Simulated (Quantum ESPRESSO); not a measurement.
# The (001) face of ScSi2 (slab Sc3Si4): surface electronic structure, part 5 of 7

Wanted: the bands by layer, the work function or ionisation potential, and valence spectra of the (001) face of ScSi2 (slab Sc3Si4).

Quantum ESPRESSO 7.5; DFT, PBE, plane waves, ultrasoft GBRV pseudopotentials, scalar-relativistic.

So far, work function, upper face (eV): step 5 (planar potential and vacuum level) 3.83.

## Step 6: Bands by layer (continued)

States with weight above 0.08 nearest the zero at K of the zone, within the window kept, -7.9 to 1.6 eV (levels that the program groups as degenerate share a row):

| E (eV) | weight, total | weight, top | weight, middle |
| --- | --- | --- | --- |
| -7.18 | 1.00 | 0.38 | 0.07 |
| -6.70 | 1.00 | 0.41 | 0.03 |
| -3.38 | 2.00 | 0.49 | 0.68 |
| -2.64 | 2.00 | 0.60 | 0.39 |
| 0.14 | 2.00 | 0.91 | 0.15 |
| 0.37 | 2.00 | 0.96 | 0.05 |
| 1.30 | 1.00 | 0.35 | 0.20 |
| 1.49 | 1.00 | 0.29 | 0.22 |
| 1.62 | 1.00 | 0.48 | 0.01 |

States with weight above 0.08 nearest the zero at Γ of the zone, within the window kept, -7.9 to 1.6 eV (levels that the program groups as degenerate share a row):

| E (eV) | weight, total | weight, top | weight, middle |
| --- | --- | --- | --- |
| -2.96 | 2.00 | 0.84 | 0.06 |
| -2.17 | 1.00 | 0.35 | 0.27 |
| -0.96 | 2.00 | 0.65 | 0.37 |
| -0.64 | 1.00 | 0.43 | 0.06 |
| -0.23 | 2.00 | 0.89 | 0.04 |
| -0.07 | 1.00 | 0.45 | 0.06 |
| 0.49 | 1.00 | 0.45 | 0.04 |
| 0.51 | 2.00 | 0.55 | 0.79 |
| 1.43 | 2.00 | 0.89 | 0.05 |
| 1.48 | 1.00 | 0.27 | 0.22 |

States with weight above 0.08 nearest the zero at M of the zone, within the window kept, -7.9 to 1.6 eV (levels that the program groups as degenerate share a row):

| E (eV) | weight, total | weight, top | weight, middle |
| --- | --- | --- | --- |
| -3.97 | 1.00 | 0.25 | 0.31 |
| -3.42 | 1.00 | 0.28 | 0.21 |
| -3.32 | 1.00 | 0.24 | 0.39 |
| -2.44 | 1.00 | 0.35 | 0.15 |
| -2.26 | 1.00 | 0.43 | 0.03 |
| -0.66 | 1.00 | 0.33 | 0.10 |
| 0.43 | 1.00 | 0.50 | 0.01 |
| 0.45 | 1.00 | 0.50 | 0.00 |
| 0.98 | 1.00 | 0.27 | 0.33 |
| 1.52 | 1.00 | 0.42 | 0.13 |

## Step 7: Before relaxation: self-consistent run

The unrelaxed cell shows how much of the result comes from relaxation.

The input, scf.in:

```
&control
  calculation = 'scf'
  prefix = 'pes'
  outdir = './tmp'
  pseudo_dir = './pp'
  tprnfor = .true.
/
&system
  ibrav = 0
  nat = 7
  ntyp = 2
  ecutwfc = 40.0
  ecutrho = 200.0
  occupations = 'smearing'
  nbnd = 33
  smearing = 'fd'
  degauss = 0.00367
/
&electrons
  conv_thr = 7e-09
  mixing_beta = 0.3
  electron_maxstep = 120
  mixing_mode = 'local-TF'
/
ATOMIC_SPECIES
Sc 44.9559 sc_pbe_v1.uspp.F.UPF
Si 28.0850 si_pbe_v1.uspp.F.UPF
CELL_PARAMETERS angstrom
 3.660000000 0.000000000 0.000000000
 -1.830000000 3.169652978 0.000000000
 0.000000000 0.000000000 21.740000000
ATOMIC_POSITIONS crystal
Sc 0.000000000 0.000000000 0.678012879
Si 0.333333333 0.666666667 0.589006440
Si 0.666666667 0.333333333 0.589006440
Sc 0.000000000 0.000000000 0.500000000
Si 0.333333333 0.666666667 0.410993560
Si 0.666666667 0.333333333 0.410993560
Sc 0.000000000 0.000000000 0.321987121
K_POINTS automatic
12 12 1 0 0 0
```

Started as:

```
$ OMP_NUM_THREADS=1 mpirun -n 8 pw.x -nk 8 -in scf.in > scf.out
```

What it wrote:

```text
[banner, memory and clock lines left out]
Program PWSCF v.7.5 starts

          URL

     Message from routine setup:
     using ibrav=0 with symmetry is DISCOURAGED, use correct ibrav instead

     G-vector sticks info

     bravais-lattice index     =            0
     lattice parameter (alat)  =       6.9164  a.u.
     unit-cell volume          =    1701.9584 (a.u.)^3
     number of atoms/cell      =            7
     number of atomic types    =            2
     number of electrons       =        49.00
     number of Kohn-Sham states=           33
     kinetic-energy cutoff     =      40.0000  Ry
     charge density cutoff     =     200.0000  Ry
     scf convergence threshold =      7.0E-09
     mixing beta               =       0.3000
     number of iterations used =            8  local-TF  mixing
     Exchange-correlation= SLA  PW   PBE  PBE
                           (   1   4   3   4   0   0   0)

     celldm(1)=   6.916398  celldm(2)=   0.000000  celldm(3)=   0.000000
     celldm(4)=   0.000000  celldm(5)=   0.000000  celldm(6)=   0.000000

     crystal axes: (cart. coord. in units of alat)
               a(1) = (   1.000000   0.000000   0.000000 )
               a(2) = (  -0.500000   0.866025   0.000000 )
               a(3) = (   0.000000   0.000000   5.939891 )

     reciprocal axes: (cart. coord. in units 2 pi/alat)
               b(1) = (  1.000000  0.577350 -0.000000 )
               b(2) = (  0.000000  1.154701  0.000000 )
               b(3) = (  0.000000 -0.000000  0.168353 )

     PseudoPot. # 1 for Sc read from file:
     ./pp/sc_pbe_v1.uspp.F.UPF
     Pseudo is Ultrasoft + core correction, Zval = 11.0
     Generated by new atomic code, or converted to UPF format
     Using radial grid of  849 points,  6 beta functions with:
                l(1) =   0
                l(2) =   0
                l(3) =   1
                l(4) =   1
                l(5) =   2
                l(6) =   2
     Q(r) pseudized with  6 coefficients,  rinner =    1.200   1.200   1.200
                                                       1.200   1.200

     PseudoPot. # 2 for Si read from file:
     ./pp/si_pbe_v1.uspp.F.UPF
     Pseudo is Ultrasoft + core correction, Zval =  4.0
     Generated by new atomic code, or converted to UPF format
     Using radial grid of  899 points,  6 beta functions with:
                l(1) =   0
                l(2) =   0
                l(3) =   1
                l(4) =   1
                l(5) =   2
                l(6) =   2
     Q(r) pseudized with  8 coefficients,  rinner =    0.900   0.900   0.900
                                                       0.900   0.900

     atomic species   valence    mass     pseudopotential
     Sc               11.00    44.95590     Sc( 1.00)
     Si                4.00    28.08500     Si( 1.00)

     24 Sym. Ops., with inversion, found

   Cartesian axes

     site n.     atom                  positions (alat units)
         1        Sc     tau(   1) = (   0.0000000   0.0000000   4.0273224  )
         2        Si     tau(   2) = (  -0.0000000   0.5773503   3.4986339  )
         3        Si     tau(   3) = (   0.5000000   0.2886751   3.4986339  )
         4        Sc     tau(   4) = (   0.0000000   0.0000000   2.9699454  )
         5        Si     tau(   5) = (  -0.0000000   0.5773503   2.4412568  )
         6        Si     tau(   6) = (   0.5000000   0.2886751   2.4412568  )
         7        Sc     tau(   7) = (   0.0000000   0.0000000   1.9125683  )

     number of k points=    19  Fermi-Dirac smearing, width (Ry)=  0.0037
                       cart. coord. in units 2pi/alat
        k(    1) = (   0.0000000   0.0000000   0.0000000), wk =   0.0138889
        k(    2) = (   0.0000000   0.0962250   0.0000000), wk =   0.0833333
        k(    3) = (   0.0000000   0.1924501   0.0000000), wk =   0.0833333
        k(    4) = (   0.0000000   0.2886751   0.0000000), wk =   0.0833333
        k(    5) = (   0.0000000   0.3849002   0.0000000), wk =   0.0833333
        k(    6) = (   0.0000000   0.4811252   0.0000000), wk =   0.0833333
        k(    7) = (   0.0000000  -0.5773503   0.0000000), wk =   0.0416667
        k(    8) = (   0.0833333   0.1443376   0.0000000), wk =   0.0833333
        k(    9) = (   0.0833333   0.2405626   0.0000000), wk =   0.1666667
        k(   10) = (   0.0833333   0.3367877   0.0000000), wk =   0.1666667
        k(   11) = (   0.0833333   0.4330127   0.0000000), wk =   0.1666667
        k(   12) = (   0.0833333   0.5292377   0.0000000), wk =   0.1666667
        k(   13) = (   0.1666667   0.2886751   0.0000000), wk =   0.0833333
        k(   14) = (   0.1666667   0.3849002   0.0000000), wk =   0.1666667
        k(   15) = (   0.1666667   0.4811252   0.0000000), wk =   0.1666667
        k(   16) = (   0.1666667   0.5773503   0.0000000), wk =   0.0833333
        k(   17) = (   0.2500000   0.4330127   0.0000000), wk =   0.0833333
        k(   18) = (   0.2500000   0.5292377   0.0000000), wk =   0.1666667
        k(   19) = (   0.3333333   0.5773503   0.0000000), wk =   0.0277778

     Dense  grid:    81317 G-vectors     FFT dimensions: (  32,  32, 192)

     Smooth grid:    58017 G-vectors     FFT dimensions: (  27,  27, 180)

     Check: negative core charge=   -0.000002

     Initial potential from superposition of free atoms

     starting charge      48.9901, renormalised to      49.0000

     negative rho (up, down):  8.670E-04 0.000E+00
     Starting wfcs are   55 randomized atomic wfcs

     per-process dynamical memory:    87.2 Mb

     Self-consistent Calculation

     iteration #  1     ecut=    40.00 Ry     beta= 0.30
     Davidson diagonalization with overlap
     ethr =  1.00E-02,  avg # of iterations =  3.7

     negative rho (up, down):  3.436E-05 0.000E+00

     total energy              =    -321.45432223 Ry
     estimated scf accuracy    <       2.80202175 Ry

     iteration #  2     ecut=    40.00 Ry     beta= 0.30
     Davidson diagonalization with overlap
     ethr =  5.72E-03,  avg # of iterations =  1.0

     negative rho (up, down):  1.236E-06 0.000E+00

     total energy              =    -321.06147787 Ry
     estimated scf accuracy    <       2.00120152 Ry

     iteration #  3     ecut=    40.00 Ry     beta= 0.30
     Davidson diagonalization with overlap
     ethr =  4.08E-03,  avg # of iterations =  3.2

     total energy              =    -321.21325782 Ry
     estimated scf accuracy    <       0.93487719 Ry

     iteration #  4     ecut=    40.00 Ry     beta= 0.30
     Davidson diagonalization with overlap
     ethr =  1.91E-03,  avg # of iterations =  2.1

[...]
iteration # 13     ecut=    40.00 Ry     beta= 0.30
     Davidson diagonalization with overlap
     ethr =  2.19E-06,  avg # of iterations =  3.2

     negative rho (up, down):  5.691E-04 0.000E+00

     total energy              =    -321.30620968 Ry
     estimated scf accuracy    <       0.00176797 Ry

     iteration # 14     ecut=    40.00 Ry     beta= 0.30
     Davidson diagonalization with overlap
     ethr =  2.19E-06,  avg # of iterations =  3.7

     negative rho (up, down):  6.638E-04 0.000E+00

     total energy              =    -321.30638313 Ry
     estimated scf accuracy    <       0.00008000 Ry

     iteration # 15     ecut=    40.00 Ry     beta= 0.30
     Davidson diagonalization with overlap
     ethr =  1.63E-07,  avg # of iterations =  5.1

     negative rho (up, down):  6.509E-04 0.000E+00

     total energy              =    -321.30639634 Ry
     estimated scf accuracy    <       0.00001373 Ry

     iteration # 16     ecut=    40.00 Ry     beta= 0.30
     Davidson diagonalization with overlap
     ethr =  2.80E-08,  avg # of iterations =  3.4

     negative rho (up, down):  7.686E-04 0.000E+00

     total energy              =    -321.30639639 Ry
     estimated scf accuracy    <       0.00000513 Ry

     iteration # 17     ecut=    40.00 Ry     beta= 0.30
     Davidson diagonalization with overlap
     ethr =  1.05E-08,  avg # of iterations =  5.4

     negative rho (up, down):  7.948E-04 0.000E+00

     total energy              =    -321.30639779 Ry
     estimated scf accuracy    <       0.00000109 Ry

     iteration # 18     ecut=    40.00 Ry     beta= 0.30
     Davidson diagonalization with overlap
     ethr =  2.23E-09,  avg # of iterations =  3.3

     negative rho (up, down):  7.885E-04 0.000E+00

     total energy              =    -321.30639794 Ry
     estimated scf accuracy    <       0.00000011 Ry

     iteration # 19     ecut=    40.00 Ry     beta= 0.30
     Davidson diagonalization with overlap
     ethr =  2.32E-10,  avg # of iterations =  5.3

     negative rho (up, down):  7.888E-04 0.000E+00

     total energy              =    -321.30639802 Ry
     estimated scf accuracy    <       0.00000007 Ry

     iteration # 20     ecut=    40.00 Ry     beta= 0.30
     Davidson diagonalization with overlap
     ethr =  1.48E-10,  avg # of iterations =  4.2

     negative rho (up, down):  7.898E-04 0.000E+00

     total energy              =    -321.30639804 Ry
     estimated scf accuracy    <       0.00000002 Ry

     iteration # 21     ecut=    40.00 Ry     beta= 0.30
     Davidson diagonalization with overlap
     ethr =  3.86E-11,  avg # of iterations =  2.0

     negative rho (up, down):  7.944E-04 0.000E+00

     total energy              =    -321.30639804 Ry
     estimated scf accuracy    <       0.00000001 Ry

     iteration # 22     ecut=    40.00 Ry     beta= 0.30
     Davidson diagonalization with overlap
     ethr =  2.17E-11,  avg # of iterations =  2.2

     negative rho (up, down):  7.962E-04 0.000E+00

     End of self-consistent calculation

          k = 0.0000 0.0000 0.0000 (  7157 PWs)   bands (ev):

   -46.6995 -46.6995 -46.1260 -25.4371 -25.4360 -25.2388 -25.2388 -25.2388
   -25.2388 -24.8702 -24.7470 -24.7470 -10.1548  -9.7104  -3.2650  -1.7436
     0.2205   0.2205   0.6423   0.6423   1.1855   2.5502   2.6426   2.6426
     3.4112   3.4447   3.4447   3.8584   4.0070   4.0070   4.7298   4.7638
     4.9738

          k = 0.0000 0.0962 0.0000 (  7196 PWs)   bands (ev):

   -46.6989 -46.6989 -46.1253 -25.4358 -25.4348 -25.2458 -25.2458 -25.2405
   -25.2405 -24.8684 -24.7553 -24.7489 -10.0585  -9.6262  -3.1614  -1.6645
    -0.3578  -0.0306   0.0795   0.3534   1.2774   2.5480   2.7323   2.9390
     3.0035   3.5911   3.7320   3.9605   4.0185   4.1071   4.6163   4.8087
     4.8308

          k = 0.0000 0.1925 0.0000 (  7212 PWs)   bands (ev):

   -46.6972 -46.6972 -46.1234 -25.4325 -25.4315 -25.2646 -25.2646 -25.2450
   -25.2450 -24.8633 -24.7780 -24.7541  -9.7724  -9.3752  -2.8585  -1.5779
    -1.4759  -1.2851  -0.2443  -0.1789   1.5053   2.4775   2.4880   2.7509
     3.1927   3.7041   3.9175   4.1529   4.3095   4.3989   4.5563   4.8516
     4.9709

          k = 0.0000 0.2887 0.0000 (  7256 PWs)   bands (ev):

   -46.6949 -46.6949 -46.1208 -25.4278 -25.4270 -25.2903 -25.2902 -25.2512
   -25.2512 -24.8564 -24.8088 -24.7613  -9.3050  -8.9640  -2.9454  -2.7140
    -2.3679  -1.0684  -0.6735  -0.5975   1.5632   2.1371   2.2190   2.7807
     2.8456   3.8815   4.2870   4.3288   4.5966   4.7975   4.8244   4.9021
     5.0921

          k = 0.0000 0.3849 0.0000 (  7278 PWs)   bands (ev):

[...]
5.2974

          k = 0.0000 0.4811 0.0000 (  7282 PWs)   bands (ev):

[...]
5.7181

          k = 0.0000-0.5774 0.0000 (  7278 PWs)   bands (ev):

[...]
5.8768

          k = 0.0833 0.1443 0.0000 (  7201 PWs)   bands (ev):

[...]
5.0347

          k = 0.0833 0.2406 0.0000 (  7246 PWs)   bands (ev):

[...]
5.1667

          k = 0.0833 0.3368 0.0000 (  7282 PWs)   bands (ev):

[...]
5.3186

          k = 0.0833 0.4330 0.0000 (  7292 PWs)   bands (ev):

[...]
5.5523

          k = 0.0833 0.5292 0.0000 (  7288 PWs)   bands (ev):

[...]
5.8141

          k = 0.1667 0.2887 0.0000 (  7287 PWs)   bands (ev):

[...]
5.5225

          k = 0.1667 0.3849 0.0000 (  7287 PWs)   bands (ev):

[...]
5.4776

          k = 0.1667 0.4811 0.0000 (  7298 PWs)   bands (ev):

[...]
5.7670

          k = 0.1667 0.5774 0.0000 (  7283 PWs)   bands (ev):

[...]
5.8840

          k = 0.2500 0.4330 0.0000 (  7311 PWs)   bands (ev):

[...]
5.6987

          k = 0.2500 0.5292 0.0000 (  7289 PWs)   bands (ev):

   -46.6895 -46.6895 -46.1147 -25.4166 -25.4160 -25.3229 -25.3229 -25.2936
   -25.2936 -24.8473 -24.8401 -24.8119  -7.0050  -6.9208  -5.8045  -5.6670
    -3.3790  -3.0037  -0.3454   0.3623   0.4028   1.2553   3.3029   3.6799
     3.7011   3.8656   4.4215   4.8449   5.0659   5.1779   5.3695   5.7606
     5.8978

          k = 0.3333 0.5774 0.0000 (  7227 PWs)   bands (ev):

   -46.6892 -46.6892 -46.1143 -25.4160 -25.4154 -25.3103 -25.3103 -25.3103
   -25.3103 -24.8391 -24.8321 -24.8321  -6.3452  -6.3452  -6.2754  -6.2754
    -3.7168  -3.2442   0.0765   0.0765   0.8020   0.8020   3.6415   3.6415
     3.8269   3.8269   4.6057   4.9673   5.0020   5.1085   5.1085   5.7287
     5.9553

     the Fermi energy is     3.5018 ev

!    total energy              =    -321.30639803 Ry
     estimated scf accuracy    <          3.2E-09 Ry
     smearing contrib. (-TS)   =      -0.00300737 Ry
     internal energy E=F+TS    =    -321.30339066 Ry

     The total energy is F=E-TS. E is the sum of the following terms:
     one-electron contribution =   -1581.32124397 Ry
     hartree contribution      =     793.76821834 Ry
     xc contribution           =     -58.10239142 Ry
     ewald contribution        =     524.35202639 Ry

     convergence has been achieved in  22 iterations

     negative rho (up, down):  7.962E-04 0.000E+00

     Forces acting on atoms (cartesian axes, Ry/au):

     atom    1 type  1   force =     0.00000000   -0.00000000   -0.02884016
     atom    2 type  2   force =     0.00000000   -0.00000000    0.01383348
     atom    3 type  2   force =     0.00000000    0.00000000    0.01383348
     atom    4 type  1   force =     0.00000000   -0.00000000    0.00000000
     atom    5 type  2   force =    -0.00000000   -0.00000000   -0.01383348
     atom    6 type  2   force =    -0.00000000   -0.00000000   -0.01383348
     atom    7 type  1   force =     0.00000000   -0.00000000    0.02884016

     Total force =     0.049285     Total SCF correction =     0.000226

     XML data file, charge density, pseudopotentials, collected wavefunctions

                                        0.00s GPU  (     337 calls)
```

Wall time 38 s (8 MPI ranks of Arm Neoverse V2, shared host); 5.1 min of CPU time.

This step gave:

```yaml
free_energy: -4371.5963 eV
fermi_energy: 3.502 eV
```

## Step 8: Before relaxation: planar potential

pp.x writes the bare plus Hartree potential and average.x takes its planar mean, whose flat part in the vacuum is the vacuum level.

The input, pp.in:

```
&inputpp
  prefix = 'pes'
  outdir = './tmp'
  filplot = 'v.dat'
  plot_num = 11
/
```

The input, average.in:

```
1
v.dat
1.0
400
3
3.779
```

Started as:

```
$ OMP_NUM_THREADS=1 pp.x -in pp.in > pp.out
$ OMP_NUM_THREADS=1 average.x < average.in > average.out
```

What it wrote:

```text
[banner, memory and clock lines left out]
Program POST-PROC v.7.5 starts

          URL

     ./tmp/pes.save/

     IMPORTANT: XC functional enforced from input :
     Exchange-correlation= PBE
                           (   1   4   3   4   0   0   0)
     Any further DFT definition will be discarded
     Please, verify this is what you really want

     G-vector sticks info

     Check: negative core charge=   -0.000002

     negative rho (up, down):  7.962E-04 0.000E+00

     Calling punch_plot, plot_num =  11
     Writing data to file  v.dat
     Message from routine chdens:
     namelist plot not found or invalid, exiting
```

Run time: 2 s. Hardware: 1 MPI rank.

Numbers from this step:

```
work function, upper face : 3.822 eV
work function, lower face : 3.822 eV
```

The planar mean, electrostatic potential oscillates, so the rows of the table below give means over windows of 2.12 Å about each position, cut where the curve ends. Its maxima inside the range that stand out by 2 % of the span (Å: eV): 7.9: -3.52, 10.0: -3.59, 11.7: -3.59, 13.9: -3.52. Its minima: 7.0: -10.1, 8.9: -19.0, 10.9: -10.1, 12.8: -19.0, 14.7: -10.1.

From the Fermi level. The planar mean, electrostatic potential by z; means over each step:

| z (Å) | planar mean, electrostatic potential (eV) |
| --- | --- |
| 1.06 | 3.82 |
| 3.18 | 3.79 |
| 5.30 | 1.78 |
| 7.42 | -7.08 |
| 9.54 | -10.7 |
| 11.66 | -8.77 |
| 13.78 | -9.52 |
| 15.90 | -1.02 |
| 18.02 | 3.72 |
| 20.14 | 3.82 |

[end of part 5 of 7]

[Logs are printed without paths, hosts, clocks, repeated set-up lines and the standing remarks that a program may print on its own settings, such as how far it seeks lower states.]

[Hosts, paths, dates, database ids (printed as entryN), source tags and the programs' standing remarks are cut or masked in the printed files.]

[Maps of the electrostatic potential energy from the unnamed code leave out the sawtooth potential of an applied field or a dipole correction, so their vacuum need not be flat; work functions include it.]
